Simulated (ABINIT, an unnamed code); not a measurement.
# Au (Gold): electron-phonon coupling, part 7 of 7

Aim: phonons of metallic Au (Gold) and how strongly they couple to the electrons.

ABINIT 10.8.3; DFT PBE, scalar-relativistic, plane waves, PseudoDojo norm-conserving pseudopotentials.

So far, electron-phonon coupling constant: step 10 (electron-phonon sums) 0.210; step 11 (integration Gaussian, broadening 0.005 Ha) 0.171; step 12 (integration Gaussian, broadening 0.01 Ha) 0.193. Also logarithmic mean frequency weighted by the coupling (K): step 10 102; step 11 100.

The database entry behind the starting cell differs from later determinations by our own check (0.1 to 0.3 % short, probably kX units), so it need not match the best structure at ambient conditions.

## 14. The same in the unnamed code

A second program on the same cell, potentials, cutoff and meshes tests the implementation of the phonon response, not its convergence. Its couplings are summed in its own way.

This step: DFT PBE, scalar-relativistic, plane waves, PseudoDojo norm-conserving pseudopotentials (unnamed code).

Contents of input.yaml:

```yaml
crystal:
  lattice:
    - [0.0, 2.0776483797, 2.0776483797]
    - [2.0776483797, 0.0, 2.0776483797]
    - [2.0776483797, 2.0776483797, 0.0]
  atoms:
    - { symbol: Au, position: [0.0, 0.0, 0.0] }
kpoints:
  mp_grid: { grid: [12, 12, 12] }
hamiltonian:
  xc: pbe
  pseudopotentials: { kind: nc, accuracy: standard }
scf:
  occupations: { method: gaussian, width: 0.27211 }
output:
  eigenvalues: true
basis:
  ecutwfc: 870.764
phonons:
  method: dfpt
  qmesh: [6, 6, 6]
  temperatures: { t_max: 1000, t_step: 50 }
  qpath:
    path:
      - [[0.0, 0.0, 0.0], [0.5, 0.0, 0.5], [0.625, 0.25, 0.625]]
      - [[0.375, 0.375, 0.75], [0.0, 0.0, 0.0], [0.5, 0.5, 0.5], [0.5, 0.25, 0.75], [0.5, 0.0, 0.5]]
    npoints: 10
  electrical_resistivity: { temperatures: [77, 300], mesh: [24, 24, 24] }
```

Run with:

```sh
> dft run input.yaml --threads 16 --pin off --max-ram 32768MiB --backend cpu --events-out ev --progress --plain --runs-dir out
```

Numbers of over 12 decimals in the logs are rounded to 6 here.

What it wrote:

```text
Warning: basis.ecutwfc = 870.764 eV is below the records' recommended 1034.032677 eV, and the density's cutoff is lower with it unless basis.ecutrho_ratio is high enough to keep the records' density cutoff: compare with a run at a higher cutoff
Engine: dft, aarch64-unknown-linux-gnu
Pseudopotentials: kind: nc
Pseudopotential: Au, nc, valence charge 19, recommended cutoff 1034.032677 eV (normal), Au.nc.paw (PseudoDojo's, or run here from an input of PseudoDojo's; its table is named by hamiltonian.pseudopotentials.accuracy)
Functional definition: PBE
  parameter kappa = 0.804
  parameter beta = 0.066725
  exchange = pbe_x(kappa = kappa, mu = beta*pi^2/3)
  correlation = pbe_c(beta = beta)
Crystal: 1 atoms, lattice volume = 17.937 Å³
Basis set: ecut = 870.764 eV, 1037 PW (Γ), exchange–correlation on 60×60×60 points (8 copies of the dense FFT grid, shifted against one another)
Bands: 14, of which v1, the nominal top of the filled ones, is band 10 counted from 1 (9 counted from 0)
Symmetry: 48 space group operations
k-points: 72 of 1728
Non-local potential: Au, projectors of the file, l = 0: 2, l = 1: 2, l = 2: 2, l = 3: 1
Initial density: superposition of atomic densities (chi_scale 0.1, normalization cell)
Initial wavefunctions: pseudopotential atomic-orbital guess
Functional: x = pbe(κ = 0.804, μ = 0.219515), c = pbe(β = 0.066725)
SCF iter   1: F=—  HF=-4032.943509 eV  |F-HF|=—  |Δ(HF+E_count)|=         —  Δρ=6.66e-2  dr2=8.28e-1  ethr=3.10e-3  ⟨swp⟩=7.5  Hψ=7076  notcnv=0
preconditioner: auto → none  [metal: Δε(μ)=0.137 eV  Ē_g=15.098 eV  σ=0.272 eV  W_gap=0.28  n_scr=8 (ndim 8)  ℏωp=29.1 eV  f_vac=0.000  D(μ)=0.47/eV (n_scr^D=0)  sad-step TF]
SCF iter   2: F=—  HF=-4032.733452 eV  |F-HF|=—  |Δ(HF+E_count)|=   2.10e-1  Δρ=2.90e-2  dr2=1.48e-1  ethr=3.10e-3  ⟨swp⟩=2.0  Hψ=1737  notcnv=0  defer=4
SCF iter   3: F=—  HF=-4032.699257 eV  |F-HF|=—  |Δ(HF+E_count)|=   3.42e-2  Δρ=4.97e-3  dr2=3.46e-3  ethr=7.80e-4  ⟨swp⟩=2.4  Hψ=1436  notcnv=0  defer=4
SCF iter   4: F=—  HF=-4032.699762 eV  |F-HF|=—  |Δ(HF+E_count)|=   5.05e-4  Δρ=9.84e-4  dr2=7.40e-5  ethr=1.82e-5  ⟨swp⟩=2.3  Hψ=1740  notcnv=0  defer=4
SCF iter   5: F=—  HF=-4032.699769 eV  |F-HF|=—  |Δ(HF+E_count)|=   6.81e-6  Δρ=6.78e-5  dr2=4.13e-7  ethr=3.89e-7  ⟨swp⟩=2.1  Hψ=1784  notcnv=0  defer=4
SCF iter   6: F=—  HF=-4032.699770 eV  |F-HF|=—  |Δ(HF+E_count)|=   1.60e-6  Δρ=7.29e-6  dr2=2.72e-9  ethr=2.18e-9  ⟨swp⟩=3.2  Hψ=2069  notcnv=0  defer=4
SCF iter   7: F=—  HF=-4032.699770 eV  |F-HF|=—  |Δ(HF+E_count)|=   1.02e-9  Δρ=5.47e-7  dr2=2.01e-11  ethr=1.43e-11  ⟨swp⟩=2.6  Hψ=1777  notcnv=0  defer=4
SCF iter   8: F=-4032.699770 eV  HF=-4032.699770 eV  |F-HF|=0.00e0  |Δ(HF+E_count)|=  1.86e-11  Δρ=5.20e-8  dr2=3.33e-13  ethr=1.00e-12  ⟨swp⟩=12.4  Hψ=7104  notcnv=0
SCF 1 converged in 8 iterations: F = -4032.699770 eV  dr2 = 3.33e-13
NSCF: frozen V_eff on 72 k-points
NSCF: frozen V_eff on 163 k-points
DFPT response loops at q = (0, 0, 0) (fractional): preconditioner auto → Kerker (q_TF=auto, 2.755 Å⁻¹) (partly filled bands, converged f_vac=0.000); β = 1.00, the filter's whole step (`scf.mixing.beta` (0.50) is not read by the response loops under this deck's `scf.mixing.preconditioner`; to damp them name `kerker` or `kerker_dos`, under which they read `scf.mixing.beta`, and type it under 1.00, their step now; both keys bind the ground state too); Broyden in place of MSR1
NSCF: frozen V_eff on 1872 k-points
DFPT response loops at q = (0, 0, 0.166667) (fractional): mixed as the last ones told, above
NSCF: frozen V_eff on 1872 k-points
DFPT response loops at q = (0, 0, 0.333333) (fractional): mixed as the last ones told, above
NSCF: frozen V_eff on 952 k-points
DFPT response loops at q = (0, 0, -0.5) (fractional): mixed as the last ones told, above
NSCF: frozen V_eff on 1020 k-points
DFPT response loops at q = (0, 0.166667, 0.166667) (fractional): mixed as the last ones told, above
NSCF: frozen V_eff on 3456 k-points
DFPT response loops at q = (0, 0.166667, 0.333333) (fractional): mixed as the last ones told, above
NSCF: frozen V_eff on 3456 k-points
DFPT response loops at q = (0, 0.166667, -0.5) (fractional): mixed as the last ones told, above
NSCF: frozen V_eff on 3456 k-points
DFPT response loops at q = (0, 0.166667, -0.333333) (fractional): mixed as the last ones told, above
NSCF: frozen V_eff on 1872 k-points
DFPT response loops at q = (0, 0.166667, -0.166667) (fractional): mixed as the last ones told, above
NSCF: frozen V_eff on 1020 k-points
DFPT response loops at q = (0, 0.333333, 0.333333) (fractional): mixed as the last ones told, above
NSCF: frozen V_eff on 3456 k-points
DFPT response loops at q = (0, 0.333333, -0.5) (fractional): mixed as the last ones told, above
NSCF: frozen V_eff on 1872 k-points
DFPT response loops at q = (0, 0.333333, -0.333333) (fractional): mixed as the last ones told, above
NSCF: frozen V_eff on 560 k-points
DFPT response loops at q = (0, -0.5, -0.5) (fractional): mixed as the last ones told, above
NSCF: frozen V_eff on 1872 k-points
DFPT response loops at q = (0.166667, 0.333333, -0.5) (fractional): mixed as the last ones told, above
NSCF: frozen V_eff on 3456 k-points
DFPT response loops at q = (0.166667, 0.333333, -0.333333) (fractional): mixed as the last ones told, above
NSCF: frozen V_eff on 1020 k-points
DFPT response loops at q = (0.166667, -0.5, -0.333333) (fractional): mixed as the last ones told, above
SCF iter   1: F=—  HF=-4032.943509 eV  |F-HF|=—  |Δ(HF+E_count)|=         —  Δρ=6.66e-2  dr2=8.28e-1  ethr=3.10e-3  ⟨swp⟩=7.5  Hψ=7076  notcnv=0
SCF iter   2: F=—  HF=-4032.733452 eV  |F-HF|=—  |Δ(HF+E_count)|=   2.10e-1  Δρ=2.90e-2  dr2=1.48e-1  ethr=3.10e-3  ⟨swp⟩=2.0  Hψ=1737  notcnv=0  defer=4
SCF iter   3: F=—  HF=-4032.699257 eV  |F-HF|=—  |Δ(HF+E_count)|=   3.42e-2  Δρ=4.97e-3  dr2=3.46e-3  ethr=7.80e-4  ⟨swp⟩=2.4  Hψ=1436  notcnv=0  defer=4
SCF iter   4: F=—  HF=-4032.699762 eV  |F-HF|=—  |Δ(HF+E_count)|=   5.05e-4  Δρ=9.84e-4  dr2=7.40e-5  ethr=1.82e-5  ⟨swp⟩=2.3  Hψ=1740  notcnv=0  defer=4
SCF iter   5: F=—  HF=-4032.699769 eV  |F-HF|=—  |Δ(HF+E_count)|=   6.81e-6  Δρ=6.78e-5  dr2=4.13e-7  ethr=3.89e-7  ⟨swp⟩=2.1  Hψ=1784  notcnv=0  defer=4
SCF iter   6: F=—  HF=-4032.699770 eV  |F-HF|=—  |Δ(HF+E_count)|=   1.60e-6  Δρ=7.29e-6  dr2=2.72e-9  ethr=2.18e-9  ⟨swp⟩=3.2  Hψ=2069  notcnv=0  defer=4
SCF iter   7: F=—  HF=-4032.699770 eV  |F-HF|=—  |Δ(HF+E_count)|=   1.02e-9  Δρ=5.47e-7  dr2=2.01e-11  ethr=1.43e-11  ⟨swp⟩=2.6  Hψ=1777  notcnv=0  defer=4
[...]
k-point 71: bands = [... 6 lower, 14.4707, 16.1504, 17.6706, 23.7552, 25.4431, 25.4431, 28.4194, 41.4304]
--- Phonons (Γ-DFPT): 1 representative perturbation + reference (Σ response iterations 4) ---
  ASR residual: 9.797e-5 → 0.000e0 eV/Å²; symmetrization residual: 2.711e-20 eV/Å²
  ASR residual per site (eV/Å²): 9.80e-5
  Γ frequencies (cm⁻¹): 0.00 0.00 0.00
--- Phonons (arbitrary-q DFPT): 16 irreducible q on the 6×6×6 mesh ---
  q = [0.0000, 0.0000, 0.0000] (star 1, of the zone-centre solve; hermiticity 2.58e-25, symmetrization 8.30e-16): 0.00 0.00 0.00
  q = [0.0000, 0.0000, 0.1667] (star 8, 1 solved perturbation on 936 of 1728 k-point pairs; hermiticity 1.76e-12, symmetrization 1.32e-12, the responses' own estimated error 5.6e-8 eV/Å²): 22.17 22.17 66.19
  q = [0.0000, 0.0000, 0.3333] (star 8, 1 solved perturbation on 936 of 1728 k-point pairs; hermiticity 8.64e-13, symmetrization 4.49e-13, the responses' own estimated error 2.6e-7 eV/Å²): 43.68 43.68 116.72
  q = [0.0000, 0.0000, -0.5000] (star 4, 1 solved perturbation on 476 of 1728 k-point pairs; hermiticity 1.51e-13, symmetrization 2.70e-13, the responses' own estimated error 2.5e-7 eV/Å²): 53.73 53.73 138.54
  q = [0.0000, 0.1667, 0.1667] (star 6, 2 solved perturbations in 804 linear systems a pass and spin channel, the states on 510 of 1728 k-point pairs; hermiticity 2.31e-13, symmetrization 7.32e-13, the responses' own estimated error 6.4e-8 eV/Å²): 32.40 32.40 71.73
  q = [0.0000, 0.1667, 0.3333] (star 24, 2 solved perturbations in 2664 linear systems a pass and spin channel, the states on 1728 of 1728 k-point pairs; hermiticity 2.76e-10, symmetrization 1.60e-13, the responses' own estimated error 2.5e-7 eV/Å²): 49.25 49.25 107.78
  q = [0.0000, 0.1667, -0.5000] (star 24, 2 solved perturbations in 2664 linear systems a pass and spin channel, the states on 1728 of 1728 k-point pairs; hermiticity 3.12e-10, symmetrization 2.11e-13, the responses' own estimated error 2.5e-7 eV/Å²): 57.11 66.79 128.82
  q = [0.0000, 0.1667, -0.3333] (star 24, 2 solved perturbations in 2664 linear systems a pass and spin channel, the states on 1728 of 1728 k-point pairs; hermiticity 2.97e-10, symmetrization 3.16e-13, the responses' own estimated error 2.5e-7 eV/Å²): 50.13 69.25 122.83
  q = [0.0000, 0.1667, -0.1667] (star 12, 2 solved perturbations in 1446 linear systems a pass and spin channel, the states on 936 of 1728 k-point pairs; hermiticity 2.16e-13, symmetrization 4.47e-13, the responses' own estimated error 2.6e-7 eV/Å²): 32.50 48.39 96.54
  q = [0.0000, 0.3333, 0.3333] (star 6, 2 solved perturbations in 804 linear systems a pass and spin channel, the states on 510 of 1728 k-point pairs; hermiticity 3.58e-13, symmetrization 3.65e-13, the responses' own estimated error 2.5e-7 eV/Å²): 63.07 63.07 118.16
  q = [0.0000, 0.3333, -0.5000] (star 24, 2 solved perturbations in 2664 linear systems a pass and spin channel, the states on 1728 of 1728 k-point pairs; hermiticity 3.33e-10, symmetrization 1.05e-13, the responses' own estimated error 2.3e-7 eV/Å²): 69.43 77.83 124.76
  q = [0.0000, 0.3333, -0.3333] (star 12, 2 solved perturbations in 1446 linear systems a pass and spin channel, the states on 936 of 1728 k-point pairs; hermiticity 4.92e-14, symmetrization 1.68e-13, the responses' own estimated error 2.3e-7 eV/Å²): 62.19 104.06 106.71
  q = [0.0000, -0.5000, -0.5000] (star 3, 2 solved perturbations in 443 linear systems a pass and spin channel, the states on 280 of 1728 k-point pairs; hermiticity 7.82e-13, symmetrization 4.39e-13, the responses' own estimated error 2.4e-7 eV/Å²): 76.51 76.51 133.77
  q = [0.1667, 0.3333, -0.5000] (star 24, 3 solved perturbations on 936 of 1728 k-point pairs; hermiticity 3.84e-10, symmetrization 2.44e-13, the responses' own estimated error 2.5e-7 eV/Å²): 56.67 75.70 118.44
  q = [0.1667, 0.3333, -0.3333] (star 24, 2 solved perturbations in 2604 linear systems a pass and spin channel, the states on 1728 of 1728 k-point pairs; hermiticity 3.02e-10, symmetrization 2.53e-13, the responses' own estimated error 2.4e-7 eV/Å²): 63.13 91.28 116.09
  q = [0.1667, -0.5000, -0.3333] (star 12, 3 solved perturbations on 510 of 1728 k-point pairs; hermiticity 1.21e-13, symmetrization 4.00e-13, the responses' own estimated error 2.5e-7 eV/Å²): 72.97 88.76 118.62
  sum rule: each row above includes the acoustic sum rule's correction from the zone centre's row sums; it moved no ω² by more than (0.37 cm⁻¹)²
  mesh force constants: q→R imaginary residual 0.00e0; ASR residual 9.797e-5 → 0.000e0 eV/Å²; symmetrization residual 1.776e-15 eV/Å²
  interpolated dispersion: 62 rows × 3 modes
  density of states and harmonic sums: on the 30×30×30 q-mesh, interpolated from the force constants of a 6×6×6 supercell (no non-analytic term)
  largest difference from the sums on the solved wave vectors: F 4.96e-3 eV, S 6.15e-6 and C_V 1.19e-6 eV/K
  zero-point energy: 0.014727 eV/cell   skipped modes (ω ≤ 0): 3   left out of the sums: 3.70e-5 of the cell's modes: C_V's classical limit lies that fraction below 3 k_B per atom; for a crystal, a wire or a layer, F and S can be off by more, and a phonons.interpolated_qmesh denser along its periods is the remedy for the sampling
--- Electrical resistivity: potentials and phonons of a 6×6×6 supercell ---
  scattering by harmonic phonons alone, with no dipole-dipole term; scattering by other electrons, impurities, surfaces and spin disorder is left out, and so is spin–orbit coupling
  the resistivity is that of a variational response, whose dependence on the energy is improved iteratively
  at the Fermi level of each mesh (of a tensor a third of its trace):
           mesh   spin    states/(eV spin)  plasma energy (eV)         λ      λ_tr    ħω_log (meV)
       24×24×24                     0.1461              8.7257    0.1967    0.1964           8.394
       12×12×12                     0.1465              8.7177    0.1962    0.2010           8.344
          6×6×6                     0.1570              8.9685    0.1986    0.2070           8.259
  resistivity on the deck's mesh, µΩ·cm:
     T (K)       trace/3  mesh converged            xx            yy            zz    lowest order   relaxation time
     77.00     6.4386e-1             yes     6.4386e-1     6.4386e-1     6.4386e-1       6.8241e-1         6.4158e-1
    300.00      2.9572e0             yes      2.9572e0      2.9572e0      2.9572e0        3.0753e0          2.9846e0
  mean free path at 77 K (of a tensor a third of its trace): 142 nm by what each carries, 135 by the Fermi surface alone
  Hall coefficient in a weak field at 77 K (a third of the trace): -8.203e-11 m³/C (as a tensor it moves by 0.0 % between the two finest meshes); by each state's relaxation time: -7.899e-11 m³/C; by a constant relaxation time: -8.467e-11 m³/C
  mean free path at 300 K (of a tensor a third of its trace): 30.4 nm by what each carries, 29.3 by the Fermi surface alone
  Hall coefficient in a weak field at 300 K (a third of the trace): -8.077e-11 m³/C (as a tensor it moves by 0.7 % between the two finest meshes); by each state's relaxation time: -7.878e-11 m³/C; by a constant relaxation time: -8.524e-11 m³/C
  the resistivity times a path that all electrons share, by the Fermi surface of the deck's mesh alone (a third of the trace): 8.668e-16 Ω·m²
  not converged in the mesh (λ_tr): between neighbouring meshes, the two finest first, λ moves by 0.26 % and 1.21 %, λ_tr by 2.34 % and 2.99 % and the resistivity by up to 0.77 % and 2.86 %; an estimate, no bound, puts it up to 2.1e-7 % above the Boltzmann equation's exact value after up to 3 iterations (at most 30 are made, fewer where the estimate is under 1.0e-6 % of each spin channel's own resistivity)
  vibrations of 216 cells: unjudged by the run; compare a larger repeat
  the changes of the potential over all sites missed a rigid shift's by 0.00 % (the site terms' by 0.00 %)
  at the force constants' own smearing the fine mesh and the k-points of their solves give squared frequencies that differ by 4.7 % of the larger at the most, at (0, 0, 0.1667)
[key lines of the parts left out:]
SCF converged after 8 iterations
Free energy (F): -4032.699770 eV
Fermi energy:    19.270871 eV
```

Wall time 3.1 min (16 threads of Arm Neoverse V1, shared host); peak memory 7.1 GiB.

Read from the output:

| Quantity | Value |
| --- | --- |
| sum-rule residual before enforcement | 9.80e-5 eV/Å² |
| mean frequency | 79.2 cm⁻¹ |
| Debye temperature (second moment) | 158 K |
| logarithmic mean frequency | 72.8 cm⁻¹ |
| electron-phonon coupling constant | 0.1967 |
| logarithmic mean frequency weighted by the coupling | 97.4 K |
| lowest mode on the q mesh (acoustic ones at the zone centre apart) | 22.17 cm⁻¹ |
| vibrational entropy at 300 K | 51.36 J/(mol atoms K) |

Alpha^2 F against phonon energy; read off at these points:

phonon energy (meV), alpha^2 F and a bar:
```
      1.0      0.001 
      2.0      0.003 
      3.0      0.006 #
      4.0      0.011 ##
      5.0      0.019 ###
      6.0      0.035 #######
      7.0      0.087 #################
      8.0      0.139 ###########################
      9.0      0.156 ##############################
     10.0      0.080 ###############
     11.0      0.073 ##############
     12.0      0.057 ###########
     13.0      0.011 ##
     14.0      0.063 ############
     15.0      0.116 ######################
     15.2      0.117 ######################
     16.0      0.051 ##########
     17.0      0.004 #
```

## 15. Side by side: ABINIT PseudoDojo and the unnamed code, PseudoDojo

Worked out from the results:

```yaml
root_mean_square_difference: 0.1 cm⁻¹
largest_difference: 0.15 cm⁻¹
root_mean_square_difference_on_the_path: 0.1 cm⁻¹
largest_difference_on_the_path: 0.1 cm⁻¹
```

The 12 of 45 modes that differ most. Frequencies side by side:

| q (reciprocal lattice) | mode | ABINIT PseudoDojo (cm⁻¹) | unnamed code, PseudoDojo (cm⁻¹) |
| --- | --- | --- | --- |
| 0.1667 0 0 | 1 | 22.32 | 22.17 |
| 0.1667 0 0 | 2 | 22.32 | 22.17 |
| 0.3333 0 0 | 1 | 43.78 | 43.68 |
| 0.3333 0 0 | 2 | 43.78 | 43.68 |
| 0.1667 0.1667 0 | 1 | 32.51 | 32.4 |
| 0.1667 0.1667 0 | 2 | 32.51 | 32.4 |
| 0.3333 0.1667 0 | 1 | 49.35 | 49.25 |
| -0.3333 0.1667 0 | 2 | 69.36 | 69.25 |
| -0.1667 0.1667 0 | 2 | 48.52 | 48.39 |
| 0.5 0.3333 0 | 2 | 77.93 | 77.83 |
| -0.3333 0.3333 0 | 2 | 104.2 | 104.1 |
| 0.5 0.3333 0.1667 | 1 | 56.78 | 56.67 |

The two runs side by side. Further quantities:

| quantity | ABINIT PseudoDojo | unnamed code, PseudoDojo |
| --- | --- | --- |
| λ | 0.2099 | 0.197 |
| ω_log (K) | 102.1 | 97.4 |

The interpolated bands of the two lie on top of each other.

At the solved wavevectors the largest difference (acoustic modes at Γ apart) is 0.1 % of the highest mode; λ differs by 6.5 %.

## 16. Results

| Quantity | Value |
| --- | --- |
| space group after relaxation | Fm-3m |
| volume per atom | 17.9 Å³ |
| q mesh | 6×6×6 |
| lowest mode on the q mesh (acoustic ones at the zone centre apart) | 22.3 cm⁻¹ |
| zero-point energy per atom | 14.7 meV |
| heat capacity at 300 K | 24.6 J/(mol atoms K) |
| vibrational entropy at 300 K | 51.3 J/(mol atoms K) |
| electron-phonon coupling constant | 0.210 |
| logarithmic mean frequency weighted by the coupling | 102.1 K |
| density of states at the Fermi level | 0.294 states/eV/cell |
| imaginary modes on the q mesh | none |
| largest difference from the unnamed code, PseudoDojo | 0.15 cm⁻¹ |

These meshes don't fix the electron-phonon coupling of Au (Gold): λ on the q mesh runs from 0.17 to 0.21 with the way of summing, weak coupling throughout. Au (Gold) is dynamically stable on the 6×6×6 mesh; its spectrum reaches 139 cm⁻¹. The base run prints -1.6 GPa, mostly the error of a finite basis; the relaxation, with a smoothed and higher cutoff, had brought the cell to rest. An error of this size shows a cutoff that is short for these files. λ is 0.21 by tetrahedra on the dense mesh and 0.20 by the unnamed code's sums without a broadening; neither is converged in the meshes. ABINIT PseudoDojo and the unnamed code, PseudoDojo agree to 0.15 cm⁻¹ (0.1 % of the highest mode compared) on all solved modes but the acoustic ones at Γ. These are harmonic frequencies at zero temperature: anharmonic shifts and linewidths and thermal expansion are left out. Spin-orbit coupling is left out, which can matter for the heavy elements here. In a metal the frequencies hang on the k mesh and the smearing, most of all near Kohn anomalies. The unnamed code warns that the cutoff lies 16 % under the one recommended for these files; agreement at one cutoff is not convergence.

[Host names and launcher messages were left out of these logs when they were recorded.]

[Logs are printed without paths, hosts, clocks, repeated set-up lines and the standing remarks that a program may print on its own settings, such as how far it seeks lower states.]

[Hosts, paths, dates, database ids (printed as entryN), source tags and the programs' standing remarks are cut or masked in the printed files.]
